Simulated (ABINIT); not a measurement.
# Rb (Im-3m): phonons and their coupling to the electrons, part 4 of 5

How strong is the electron-phonon coupling in Rb (Im-3m)?

ABINIT 10.8.3; DFT PBE, scalar-relativistic, plane waves, PseudoDojo norm-conserving pseudopotentials.

So far. Step 7 (Dispersion): All branches are real along the path. Step 8 (Sums over the zone): At 300 K the heat capacity has reached 100 % of the Dulong-Petit value. The relaxed cell has a = 5.677 Å (conventional setting).

The database entry behind the starting cell lists a temperature near 78 K, so it need not match the best structure at ambient conditions.

## (10) Electron-phonon sums

The double-delta sum over the Fermi surface is done by tetrahedra, which need no width.

eph.abi reads:

```
# electron-phonon driver
optdriver 7
eph_task 1
getwfk_filepath "nscfo_WFK"
getddb_filepath "all_DDB"
getdvdb_filepath "all_DVDB"
ddb_ngqpt 4 4 4
eph_intmeth 2
eph_fsewin 0.15
symdynmat 0
dipdip 0
dipquad 0
quadquad 0
ph_ngqpt 12 12 12
ph_nqshift 1
ph_qshift 0.0 0.0 0.0
ph_intmeth 1
ph_smear 3.0 meV
ph_ndivsm 8
ph_nqpath 6
ph_qpath 
    0.0 0.0 0.0
    0.5 -0.5 0.5
    0.0 0.0 0.5
    0.0 0.0 0.0
    0.25 0.25 0.25
    0.5 -0.5 0.5
prtphdos 0

# basis, mesh and filling
ecut 20.0
ngkpt 24 24 24
nshiftk 1
shiftk 0.0 0.0 0.0
istwfk *1
occopt 7
tsmear 0.01
nband 10
nstep 100
diemac 1000000.0
prtebands 0
prtgsr 0

# cell and atoms
acell 9.290120454 9.290120454 9.290120454
rprim 
    -0.5773502692 0.5773502692 0.5773502692
    0.5773502692 -0.5773502692 0.5773502692
    0.5773502692 0.5773502692 -0.5773502692
ntypat 1
znucl 37
natom 1
typat 1
xred 
    0.0 0.0 0.0
pp_dirpath "./pseudo"
pseudos "Rb.upf"
```

Run with:

```bash
$ mrgdv merge all_DVDB dfpt_gammao_POT1 dfpt_qo_DS1_POT1 dfpt_qo_DS1_POT2 dfpt_qo_DS2_POT1 dfpt_qo_DS2_POT2 dfpt_qo_DS3_POT1 dfpt_qo_DS3_POT3 dfpt_qo_DS4_POT1 dfpt_qo_DS5_POT1 dfpt_qo_DS6_POT1 dfpt_qo_DS6_POT3 dfpt_qo_DS7_POT1
$ OMP_NUM_THREADS=1 mpirun -n 4 abinit eph.abi > eph.log
```

eph.abo, the main output file:

```text
[banners, grids, parts of the stress and lines that vanish by symmetry left out]
- input  file    -> eph.abi
- output file    -> eph.abo
- root for input  files -> ephi
- root for output files -> epho

 Symmetries : space group Im -3 m (#229); Bravais cI (body-center cubic)
================================================================================
 Values of the parameters that define the memory need of the present run
     intxc =       0    ionmov =       0      iscf =       7    lmnmax =       7
     lnmax =       7     mgfft =      40  mpssoang =       4    mqgrid =    3001
     natom =       1  nloc_mem =       1    nspden =       1   nspinor =       1
    nsppol =       1      nsym =      48    n1xccc =    2501    ntypat =       1
    occopt =       7   xclevel =       2
-    mband =          10        mffmem =           1         mkmem =         104
       mpw =        2659          nfft =       64000          nkpt =         413
================================================================================
================================================================================

--------------------------------------------------------------------------------
------------- Echo of variables that govern the present computation ------------
--------------------------------------------------------------------------------
-
- outvars: echo of selected default values
-   iomode0 =  0 , fftalg0 =312 , wfoptalg0 =  0
-
- outvars: echo of global parameters not present in the input file
-  max_nthreads =    1
-
 -outvars: echo values of preprocessed input variables --------
            acell      9.2901204540E+00  9.2901204540E+00  9.2901204540E+00 Bohr
              amu      8.54678000E+01
        ddb_ngqpt        4    4    4
           dipdip           0
          dipquad           0
             ecut      2.00000000E+01 Hartree
       eph_fsewin      1.50000000E-01 Hartree
-          fftalg         312
           istwfk        1    0    0    0    0    0    0    0    0    0
                         0    0    1    0    0    0    0    0    0    0
                         0    0    0    0    0    0    0    0    0    0
                         0    0    0    0    0    0    0    0    0    0
                         0    0    0    0    0    0    0    0    0    0
                       outvar_i_n : Printing only first  50 k-points.
              ixc     -101130
              kpt      0.00000000E+00  0.00000000E+00  0.00000000E+00
                       4.16666667E-02  0.00000000E+00  0.00000000E+00
                       8.33333333E-02  0.00000000E+00  0.00000000E+00
                       1.25000000E-01  0.00000000E+00  0.00000000E+00
                       [...]
                       outvar_i_n : Printing only first  50 k-points.
         kptrlatt       24    0    0      0   24    0      0    0   24
          kptrlen      2.22962891E+02
P           mkmem         104
            natom           1
            nband          10
            ngfft          40      40      40
             nkpt         413
            nstep         100
             nsym          48
           ntypat           1
              occ      2.000000  2.000000  2.000000  2.000000  1.000000  0.000000
                       0.000000  0.000000  0.000000  0.000000
                       2.000000  2.000000  2.000000  2.000000  1.000000  0.000000
                       0.000000  0.000000  0.000000  0.000000
                       [...]
                       prtocc : prtvol=0, do not print more k-points.
           occopt           7
        optdriver           7
       ph_intmeth        1
        ph_ndivsm           8
         ph_ngqpt       12   12   12
        ph_nqpath           6
         ph_smear      1.10247967E-04 Hartree
        prtebands           0
           prtgsr           0
         prtphdos           0
         quadquad           0
            rprim     -5.7735026920E-01  5.7735026920E-01  5.7735026920E-01
                       5.7735026920E-01 -5.7735026920E-01  5.7735026920E-01
                       5.7735026920E-01  5.7735026920E-01 -5.7735026920E-01
          spgroup         229
        symdynmat        0
           symrel      1  0  0   0  1  0   0  0  1      -1  0  0   0 -1  0   0  0 -1
                      -1 -1 -1   0  0  1   0  1  0       1  1  1   0  0 -1   0 -1  0
                       0  1  0   1  0  0  -1 -1 -1       0 -1  0  -1  0  0   1  1  1
                       0  0  1  -1 -1 -1   1  0  0       0  0 -1   1  1  1  -1  0  0
                       [...]
            typat      1
              wtk        0.00007    0.00087    0.00087    0.00087    0.00087    0.00087
                         0.00087    0.00087    0.00087    0.00087    0.00087    0.00087
                         0.00043    0.00174    0.00347    0.00347    0.00347    0.00347
                         0.00347    0.00347    0.00347    0.00347    0.00347    0.00347
                       [...]
                       outvars : Printing only first  50 k-points.
            znucl       37.00000

================================================================================

 chkinp: Checking input parameters for consistency.

================================================================================
== DATASET  1 ==================================================================
-   mpi_nproc: 4, omp_nthreads: 1 (-1 if OMP is not activated)

--- !DatasetInfo
iteration_state: {dtset: 1, }
dimensions: {natom: 1, nkpt: 413, mband: 10, nsppol: 1, nspinor: 1, nspden: 1, mpw: 2659, }
cutoff_energies: {ecut:  20.0, pawecutdg:  -1.0, }
electrons: {nelect:   9.00000000E+00, charge:   0.00000000E+00, occopt:   7.00000000E+00, tsmear:   1.00000000E-02, }
meta: {optdriver: 7, eph_task: 1, }
...

 mkfilename: getwfk from: nscfo_WFK

 mkfilename: getddb from: all_DDB

 mkfilename: getdvdb from: all_DVDB

- Reading GS states from WFK file: nscfo_WFK
- Reading DDB from file: all_DDB
- Reading DVDB from file: all_DVDB

  ==== Info on the Cryst% object ====
 Real(R)+Recip(G) space primitive vectors, cartesian coordinates (Bohr,Bohr^-1):
 R(1)= -5.3636535  5.3636535  5.3636535  G(1)=  0.0000000  0.0932200  0.0932200
 R(2)=  5.3636535 -5.3636535  5.3636535  G(2)=  0.0932200  0.0000000  0.0932200
 R(3)=  5.3636535  5.3636535 -5.3636535  G(3)=  0.0932200  0.0932200  0.0000000
 Unit cell volume ucvol=  6.1722306E+02 bohr^3
 Angles (23,13,12)=  1.09471221E+02  1.09471221E+02  1.09471221E+02 degrees
 Time-reversal symmetry is present
 Reduced atomic positions [iatom, xred, symbol]:
    1)    0.0000000  0.0000000  0.0000000  Rb

 DDB file with 8 blocks has been read.
- Cannot find dielectric tensor and Born effective charges in DDB file: all_DDB
 Values initialized with zeros.
- Cannot find quadrupole tensor in DDB file: all_DDB
 Values initialized with zeros.
       Homogeneous q point set in the B.Z.
 Grid q points  :       64
  1)   0.00000000E+00  0.00000000E+00  0.00000000E+00
  2)   2.50000000E-01  0.00000000E+00  0.00000000E+00
  3)   5.00000000E-01  0.00000000E+00  0.00000000E+00
  4)  -2.50000000E-01  0.00000000E+00  0.00000000E+00
  5)   0.00000000E+00  2.50000000E-01  0.00000000E+00
  6)   2.50000000E-01  2.50000000E-01  0.00000000E+00
  7)   5.00000000E-01  2.50000000E-01  0.00000000E+00
  8)  -2.50000000E-01  2.50000000E-01  0.00000000E+00
  9)   0.00000000E+00  5.00000000E-01  0.00000000E+00
 10)   2.50000000E-01  5.00000000E-01  0.00000000E+00
 11)   5.00000000E-01  5.00000000E-01  0.00000000E+00
 12)  -2.50000000E-01  5.00000000E-01  0.00000000E+00
 13)   0.00000000E+00 -2.50000000E-01  0.00000000E+00
 14)   2.50000000E-01 -2.50000000E-01  0.00000000E+00
[...]
58)   2.50000000E-01  5.00000000E-01 -2.50000000E-01
 59)   5.00000000E-01  5.00000000E-01 -2.50000000E-01
 60)  -2.50000000E-01  5.00000000E-01 -2.50000000E-01
 61)   0.00000000E+00 -2.50000000E-01 -2.50000000E-01
 62)   2.50000000E-01 -2.50000000E-01 -2.50000000E-01
 63)   5.00000000E-01 -2.50000000E-01 -2.50000000E-01
 64)  -2.50000000E-01 -2.50000000E-01 -2.50000000E-01

 The interatomic forces have been obtained

--- Pseudopotential description ------------------------------------------------
- pspini: atom type   1  psp file is ./pseudo/Rb.upf

   3.05146072E+02                                ecore*ucvol(ha*bohr**3)
--------------------------------------------------------------------------------

 Linear tetrahedron method.
 Mesh step:  10.0 (meV) with npts: 3831
 From emin: -31.3 to emax:   7.0 (eV)
 Number of k-points in the IBZ: 413
 Fermi level:   4.76265084E-01 (eV)
 Total electron DOS at Fermi level in states/eV:   9.11139440E-01
 Total number of electrons at eF:    9.0

- Writing electron DOS to file: epho_EDOS

 ==== Fermi surface info ====
 FS integration done with tetrahedron method
 Total number of k-points in the full mesh: 13824
 For spin: 1
    Number of BZ k-points close to the Fermi surface: 13824 [100.0 %]
    Maximum number of bands crossing the Fermi level: 5
    min band: 5
    Max band: 9

 q-point =    0.000000E+00    0.000000E+00    0.000000E+00
 Mode number    Frequency (Ha)  Linewidth (Ha)  Lambda(q,n)
    1        0.000000E+00    0.000000E+00    0.000000E+00
    2        0.000000E+00    0.000000E+00    0.000000E+00
    3        0.000000E+00    0.000000E+00    0.000000E+00

 q-point =    2.500000E-01    0.000000E+00    0.000000E+00
 Mode number    Frequency (Ha)  Linewidth (Ha)  Lambda(q,n)
    1        3.001889E-05   -3.157181E-14   -4.498055E-07
    2        9.586523E-05   -3.128991E-12   -4.371159E-06
    3        1.504801E-04    2.244005E-07    1.272273E-01

 q-point =    5.000000E-01    0.000000E+00    0.000000E+00
 Mode number    Frequency (Ha)  Linewidth (Ha)  Lambda(q,n)
    1        4.128454E-05    7.511723E-08    5.658214E-01
    2        1.362548E-04    9.769636E-08    6.755991E-02
    3        2.152797E-04    2.976252E-07    8.244764E-02

 q-point =    2.500000E-01    2.500000E-01    0.000000E+00
 Mode number    Frequency (Ha)  Linewidth (Ha)  Lambda(q,n)
    1        8.210723E-05    3.901645E-08    7.430185E-02
    2        1.501978E-04    5.461714E-08    3.108254E-02
    3        1.971411E-04    2.078727E-07    6.866853E-02

 q-point =    2.500000E-01    2.500000E-01    2.500000E-01
 Mode number    Frequency (Ha)  Linewidth (Ha)  Lambda(q,n)
[...]
q-point =   -2.500000E-01    2.500000E-01    2.500000E-01
 Mode number    Frequency (Ha)  Linewidth (Ha)  Lambda(q,n)
[...]
3        1.514342E-04    2.054362E-07    1.150121E-01

 q-point =    5.000000E-01    5.000000E-01    2.500000E-01
 Mode number    Frequency (Ha)  Linewidth (Ha)  Lambda(q,n)
    1        1.391858E-04    4.015808E-08    2.661325E-02
    2        1.714001E-04    4.195606E-08    1.833527E-02
    3        2.072160E-04    1.541499E-07    4.609047E-02

 q-point =    5.000000E-01    5.000000E-01    5.000000E-01
 Mode number    Frequency (Ha)  Linewidth (Ha)  Lambda(q,n)
    1        2.009803E-04    5.413733E-08    1.720697E-02
    2        2.009803E-04    5.413732E-08    1.720697E-02
    3        2.009803E-04    5.695710E-08    1.810321E-02

 lambda=   0.1946

== END DATASET(S) ==============================================================
================================================================================

 -outvars: echo values of variables after computation
            acell      9.2901204540E+00  9.2901204540E+00  9.2901204540E+00 Bohr
           etotal      0.0000000000E+00
            fcart      0.0000000000E+00  0.0000000000E+00  0.0000000000E+00
           strten      0.0000000000E+00  0.0000000000E+00  0.0000000000E+00
================================================================================
```

Elapsed: 2.4 min, on 4 MPI ranks of Intel Xeon Platinum 8488C (Sapphire Rapids), shared host; 9.4 min of CPU time.

Numbers from this step:

```yaml
electron_phonon_coupling_constant: 0.1946
density_of_states_at_the_fermi_level: 0.9111 states/eV/cell
logarithmic_mean_frequency_weighted_by_the_coupling: 32.6 K
```

Couplings of single modes at the solved wavevectors; frequencies and widths converted from Hartree. Mode couplings:

```
  q (fractions)  mode  frequency (cm⁻¹)  lambda  linewidth (GHz)
       0.25 0 0     1               6.6       0                0
       0.25 0 0     2                21       0                0
       0.25 0 0     3                33  0.1272             1.48
        0.5 0 0     1               9.1  0.5658             0.49
        0.5 0 0     2              29.9  0.0676             0.64
        0.5 0 0     3              47.2  0.0824             1.96
    0.25 0.25 0     1                18  0.0743             0.26
    0.25 0.25 0     2                33  0.0311             0.36
    0.25 0.25 0     3              43.3  0.0687             1.37
 0.25 0.25 0.25     1              35.2  0.0518             0.68
 0.25 0.25 0.25     2              35.2  0.0518             0.68
 0.25 0.25 0.25     3              35.2  0.0519             0.68
-0.25 0.25 0.25     1              30.4  0.0258             0.25
-0.25 0.25 0.25     2              30.4  0.0258             0.25
-0.25 0.25 0.25     3              33.2   0.115             1.35
   0.5 0.5 0.25     1              30.5  0.0266             0.26
   0.5 0.5 0.25     2              37.6  0.0183             0.28
   0.5 0.5 0.25     3              45.5  0.0461             1.01
    0.5 0.5 0.5     1              44.1  0.0172             0.36
    0.5 0.5 0.5     2              44.1  0.0172             0.36
    0.5 0.5 0.5     3              44.1  0.0181             0.37
```

ω_log is not in the output file: it is worked out here from the mode couplings with the weights of the stars. The run also writes an interpolated α²F; it is smeared by 3 meV, which distorts soft spectra, and is not used here.

λ sums to 0.19 on the q mesh, where the acoustic modes at Γ count as zero; the strongest single coupling, 0.57, is that of mode 1 at q = (0.5 0 0) (the Gaussian sums give totals of 0.20 and 0.20).

(Continued in part 5 of 5.)

[Host names and launcher messages were left out of these logs when they were recorded.]

[Logs are printed without paths, hosts, clocks, repeated set-up lines and the standing remarks that a program may print on its own settings, such as how far it seeks lower states.]

[Hosts, paths, dates, database ids (printed as entryN), source tags and the programs' standing remarks are cut or masked in the printed files.]
